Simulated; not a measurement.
# FeGe: which magnetic order is lowest

Wanted: the moments of FeGe and the energy of each order that was tried.

Calculated with an electronic-structure code; PBE; plane-wave spin-polarised DFT, collinear, default PAW files, self-consistent single point.

This is a report of a sequence of runs, with most program output left out.

In doubt: warnings of the run leave room for a lower electronic state (step 6), so energies may not be the lowest and differences between runs may mislead.

**1. The starting structure**

Symmetry: P6/mmm, No. 191, hexagonal system. Conventional cell: a = 4.998 Å, b = 4.998 Å, c = 4.116 Å, α = 90.00°, β = 90.00°, γ = 120.00°. Nearest to Fe lie 4 Fe at 2.50 Å and 6 Ge at 2.50 to 2.51 Å. Nearest to Ge lie 6 Fe at 2.50 Å. Nearest to Ge lie 6 Fe at 2.51 Å. Farther neighbours are not listed.

**2. Start 1: ferro +++**

The density is converged from the given moments; the state reached depends on that start.

All moments start parallel, the simplest order.

File input.yaml:

```yaml
crystal:
  lattice:
    - [4.9976023358, 0.0, 0.0]
    - [-2.4988011679, 4.3280505808, 0.0]
    - [0.0, 0.0, 4.11576135]
  atoms:
    - { symbol: Fe, position: [0.5, 0.0, 0.0], spin: 2.8 }
    - { symbol: Fe, position: [0.5, 0.5, 0.0], spin: 2.8 }
    - { symbol: Fe, position: [0.0, 0.5, 0.0], spin: 2.8 }
    - { symbol: Ge, position: [0.0, 0.0, 0.0] }
    - { symbol: Ge, position: [0.33333333, 0.66666667, 0.5] }
    - { symbol: Ge, position: [0.66666667, 0.33333333, 0.5] }
magnetization:
  spin_polarized: true
kpoints:
  mp_grid: { grid: [10, 10, 12] }
hamiltonian:
  xc: pbe
scf:
  occupations: { method: fermi_dirac, width: 0.1 }
  lower_state_search: "off"
checkpoint:
  write: ground.run
  compress: false
  write_wavefunctions: false
  write_every: 100000
```

On the command line:

```
> dft run input.yaml --threads 4 --pin off --max-ram 8192MiB --backend cpu --events-out ev --progress --plain --runs-dir out
```

Elapsed: 41 s, on 4 threads of Arm Neoverse V1, shared host; peak memory 0.92 GiB; 2.7 min of CPU time.

Site moment by atom:

| atom | site moment (μB) |
| --- | --- |
| Fe1 | 1.50 |
| Fe2 | 1.50 |
| Fe3 | 1.50 |
| Ge4 | -0.07 |
| Ge5 | -0.05 |
| Ge6 | -0.05 |

The run ends ferromagnetic, with moments up to 1.50 μB.

**3. Start 2: antiferro q=(0,0,1/2) +−+−−+**

Wavevectors q are in fractions of the reciprocal vectors of the first cell as typed.

Opposed moments come next; the k mesh has the same density, so that energies compare.

This order needs a doubled cell of 12 atoms.

input.yaml, the sections that differ from step 2:

```yaml
crystal:
  lattice:
    - [4.9976023358, 0.0, 0.0]
    - [-2.4988011679, 4.3280505808, 0.0]
    - [0.0, 0.0, 8.2315227]
  atoms:
    - { symbol: Fe, position: [0.5, 0.0, 0.0], spin: 2.8 }
    - { symbol: Fe, position: [0.5, 0.0, 0.5], spin: -2.8 }
    - { symbol: Fe, position: [0.5, 0.5, 0.0], spin: 2.8 }
    - { symbol: Fe, position: [0.5, 0.5, 0.5], spin: -2.8 }
    - { symbol: Fe, position: [0.0, 0.5, 0.0], spin: -2.8 }
    - { symbol: Fe, position: [0.0, 0.5, 0.5], spin: 2.8 }
    - { symbol: Ge, position: [0.0, 0.0, 0.0] }
    - { symbol: Ge, position: [0.0, 0.0, 0.5] }
    - { symbol: Ge, position: [0.33333333, 0.66666667, 0.25] }
    - { symbol: Ge, position: [0.33333333, 0.66666667, 0.75] }
    - { symbol: Ge, position: [0.66666667, 0.33333333, 0.25] }
    - { symbol: Ge, position: [0.66666667, 0.33333333, 0.75] }
kpoints:
  mp_grid: { grid: [10, 10, 6] }
# magnetization, hamiltonian, scf, checkpoint: as in step 2
```

Elapsed: 5.4 min, on 4 threads; peak memory 2.8 GiB.

Residual by cycle:

cycle, log10 residual and a bar from the least value:
```
        1        1.6 ##############################
        9       -2.4 ############
       17       -2.1 #############
       26       -3.8 #####
       34       -4.0 ####
       42       -4.8 
       50       -4.3 ###
       58       -4.1 ####
       66       -4.2 ###
       75       -4.2 ###
       83       -4.2 ###
       91       -4.1 ###
```

The run was cut off at its time limit.

After 91 cycles the residual stands at 8.0e-5.

The program's message: “Error: SIGTERM received: cancelled by the caller after 91 completed SCF iterations”

**4. Run 3 (antiferro q=(0,1/2,1/2) +−+−−+)**

This order needs a doubled cell of 12 atoms.

input.yaml, the sections that differ from step 3:

```yaml
crystal:
  lattice:
    - [4.9976023358, 0.0, 0.0]
    - [-4.9976023358, 8.6561011616, 0.0]
    - [-2.4988011679, 4.3280505808, 4.11576135]
  atoms:
    - { symbol: Fe, position: [0.5, 0.0, 0.0], spin: 2.8 }
    - { symbol: Fe, position: [0.5, 0.5, 0.0], spin: -2.8 }
    - { symbol: Fe, position: [0.5, 0.25, 0.0], spin: 2.8 }
    - { symbol: Fe, position: [0.5, 0.75, 0.0], spin: -2.8 }
    - { symbol: Fe, position: [0.0, 0.25, 0.0], spin: -2.8 }
    - { symbol: Fe, position: [0.0, 0.75, 0.0], spin: 2.8 }
    - { symbol: Ge, position: [0.0, 0.0, 0.0] }
    - { symbol: Ge, position: [0.0, 0.5, 0.0] }
    - { symbol: Ge, position: [0.33333333, 0.083333335, 0.5] }
    - { symbol: Ge, position: [0.33333333, 0.583333335, 0.5] }
    - { symbol: Ge, position: [0.66666667, 0.916666665, 0.5] }
    - { symbol: Ge, position: [0.66666667, 0.416666665, 0.5] }
kpoints:
  mp_grid: { grid: [11, 11, 11] }
# magnetization, hamiltonian, scf, checkpoint: as in step 3
```

It took 4.8 min on 4 threads; peak memory 4.5 GiB.

Site moment by atom:

| atom | site moment (μB) |
| --- | --- |
| Fe1 | 1.71 |
| Fe2 | -1.71 |
| Fe3 | 1.50 |
| Fe4 | -1.50 |
| Fe5 | -1.50 |
| Fe6 | 1.50 |
| Ge7 | -0.02 |
| Ge8 | 0.02 |
| Ge9 | 0.00 |
| Ge10 | 0.00 |
| Ge11 | 0.00 |
| Ge12 | 0.00 |

The run ends antiferromagnetic, with moments up to 1.71 μB, 59.8 meV an atom above the first run in free energy.

**5. Run 4 (antiferro q=(0,1/2,0) +−+−+−)**

This order needs a doubled cell of 12 atoms.

This run holds the same structure in another cell (c 6.474 → 4.116 Å, α 39.5 → 90.0°, β 112.7 → 90.0°).

input.yaml, the sections that differ from step 4:

```yaml
crystal:
  lattice:
    - [4.9976023358, 0.0, 0.0]
    - [-4.9976023358, 8.6561011616, 0.0]
    - [0.0, 0.0, 4.11576135]
  atoms:
    - { symbol: Fe, position: [0.5, 0.0, 0.0], spin: 2.8 }
    - { symbol: Fe, position: [0.5, 0.5, 0.0], spin: -2.8 }
    - { symbol: Fe, position: [0.5, 0.25, 0.0], spin: 2.8 }
    - { symbol: Fe, position: [0.5, 0.75, 0.0], spin: -2.8 }
    - { symbol: Fe, position: [0.0, 0.25, 0.0], spin: 2.8 }
    - { symbol: Fe, position: [0.0, 0.75, 0.0], spin: -2.8 }
    - { symbol: Ge, position: [0.0, 0.0, 0.0] }
    - { symbol: Ge, position: [0.0, 0.5, 0.0] }
    - { symbol: Ge, position: [0.33333333, 0.333333335, 0.5] }
    - { symbol: Ge, position: [0.33333333, 0.833333335, 0.5] }
    - { symbol: Ge, position: [0.66666667, 0.166666665, 0.5] }
    - { symbol: Ge, position: [0.66666667, 0.666666665, 0.5] }
kpoints:
  mp_grid: { grid: [10, 5, 12] }
# magnetization, hamiltonian, scf, checkpoint: as in step 4
```

It took 3.7 min on 4 threads; peak memory 2.8 GiB.

The run ends antiferromagnetic, with moments up to 1.54 μB, 34.0 meV an atom above the first run in free energy.

**6. Run 5 (ferri ++−)**

input.yaml, the sections that differ from step 5:

```yaml
crystal:
  lattice:
    - [4.9976023358, 0.0, 0.0]
    - [-2.4988011679, 4.3280505808, 0.0]
    - [0.0, 0.0, 4.11576135]
  atoms:
    - { symbol: Fe, position: [0.5, 0.0, 0.0], spin: 2.8 }
    - { symbol: Fe, position: [0.5, 0.5, 0.0], spin: 2.8 }
    - { symbol: Fe, position: [0.0, 0.5, 0.0], spin: -2.8 }
    - { symbol: Ge, position: [0.0, 0.0, 0.0] }
    - { symbol: Ge, position: [0.33333333, 0.66666667, 0.5] }
    - { symbol: Ge, position: [0.66666667, 0.33333333, 0.5] }
kpoints:
  mp_grid: { grid: [10, 10, 12] }
# magnetization, hamiltonian, scf, checkpoint: as in step 5
```

Elapsed: 2.2 min, on 4 threads; peak memory 1.6 GiB; 8.8 min of CPU time.

The run ends ferrimagnetic, with moments up to 1.32 μB, 65.7 meV an atom above the first run in free energy.

**7. Start 6: antiferro q=(0,1/2,1/2) +−+−+−**

The cell is doubled to 12 atoms to hold this order.

input.yaml, the sections that differ from step 6:

```yaml
crystal:
  lattice:
    - [4.9976023358, 0.0, 0.0]
    - [-4.9976023358, 8.6561011616, 0.0]
    - [-2.4988011679, 4.3280505808, 4.11576135]
  atoms:
    - { symbol: Fe, position: [0.5, 0.0, 0.0], spin: 2.8 }
    - { symbol: Fe, position: [0.5, 0.5, 0.0], spin: -2.8 }
    - { symbol: Fe, position: [0.5, 0.25, 0.0], spin: 2.8 }
    - { symbol: Fe, position: [0.5, 0.75, 0.0], spin: -2.8 }
    - { symbol: Fe, position: [0.0, 0.25, 0.0], spin: 2.8 }
    - { symbol: Fe, position: [0.0, 0.75, 0.0], spin: -2.8 }
    - { symbol: Ge, position: [0.0, 0.0, 0.0] }
    - { symbol: Ge, position: [0.0, 0.5, 0.0] }
    - { symbol: Ge, position: [0.33333333, 0.083333335, 0.5] }
    - { symbol: Ge, position: [0.33333333, 0.583333335, 0.5] }
    - { symbol: Ge, position: [0.66666667, 0.916666665, 0.5] }
    - { symbol: Ge, position: [0.66666667, 0.416666665, 0.5] }
kpoints:
  mp_grid: { grid: [11, 11, 11] }
# magnetization, hamiltonian, scf, checkpoint: as in step 6
```

Run time: 4.8 min. Hardware: 4 threads; peak memory 4.5 GiB.

The run ends antiferromagnetic, with moments up to 1.65 μB, 28.9 meV an atom above the first run in free energy.

**8. The states side by side**

Lowest of the starts tried; no proof of the ground state. Ranking, by row:

| typed order | final state | order kept | energy over the lowest (meV an atom) | energy (meV a magnetic atom) | largest moment (μB) | net moment (μB a cell) | atoms |
| --- | --- | --- | --- | --- | --- | --- | --- |
| ferro +++ | ferromagnetic | yes | 0 | 0 | 1.5 | 4.222 | 6 |
| antiferro q=(0,1/2,1/2) +-+-+- | antiferromagnetic | yes | 28.95 | 57.89 | 1.647 | 0 | 12 |
| antiferro q=(0,1/2,0) +-+-+- | antiferromagnetic | yes | 33.97 | 67.95 | 1.539 | 0 | 12 |
| antiferro q=(0,1/2,1/2) +-+--+ | antiferromagnetic | yes | 59.77 | 119.5 | 1.71 | 0 | 12 |
| ferri ++- | ferrimagnetic | yes | 65.69 | 131.4 | 1.32 | 1.199 | 6 |

**9. Summary of results**

```json
{"lowest state found": "ferromagnetic (typed ferro +++)", "largest site moment in that state": "1.50 μB", "net moment a cell in that state": "4.22 μB", "next state": "antiferromagnetic, 57.9 meV a magnetic atom higher"}
```

**Reading.** Of the runs that finished, the ferromagnetic state from the start «ferro +++» lies lowest, with moments up to 1.50 μB, 58 meV a magnetic atom below the next, an antiferromagnetic state. Not in the ranking, since the run did not finish: «antiferro q=(0,0,1/2) +−+−−+».

To bear in mind: The k meshes of the cells are not all equivalent, which blurs small differences. Only free energies at a smearing of 0.1 eV are compared; with states at the Fermi level the differences shift at zero width. Only 5 distinct collinear end states were compared; further patterns, canted and longer-period orders are not in the ranking. The cell is a computed entry of a database, at its computed volume; whether it is the phase that this substance takes at low temperature was not checked, so the results belong to this structure alone. The program's own search for lower states was off in the run that this rests on.

[Logs and program files are shortened in this print: banners, set-up blocks, solver, clock and traceback lines can be left out without a mark of their own.]

[Logs are printed without paths, hosts, clocks, repeated set-up lines and the standing remarks that a program may print on its own settings, such as how far it seeks lower states.]

[Hosts, paths, dates, database ids (printed as entryN), source tags and the programs' standing remarks are cut or masked in the printed files.]

[Where a cell is said to come from a database of computed structures, the database is the Materials Project.]
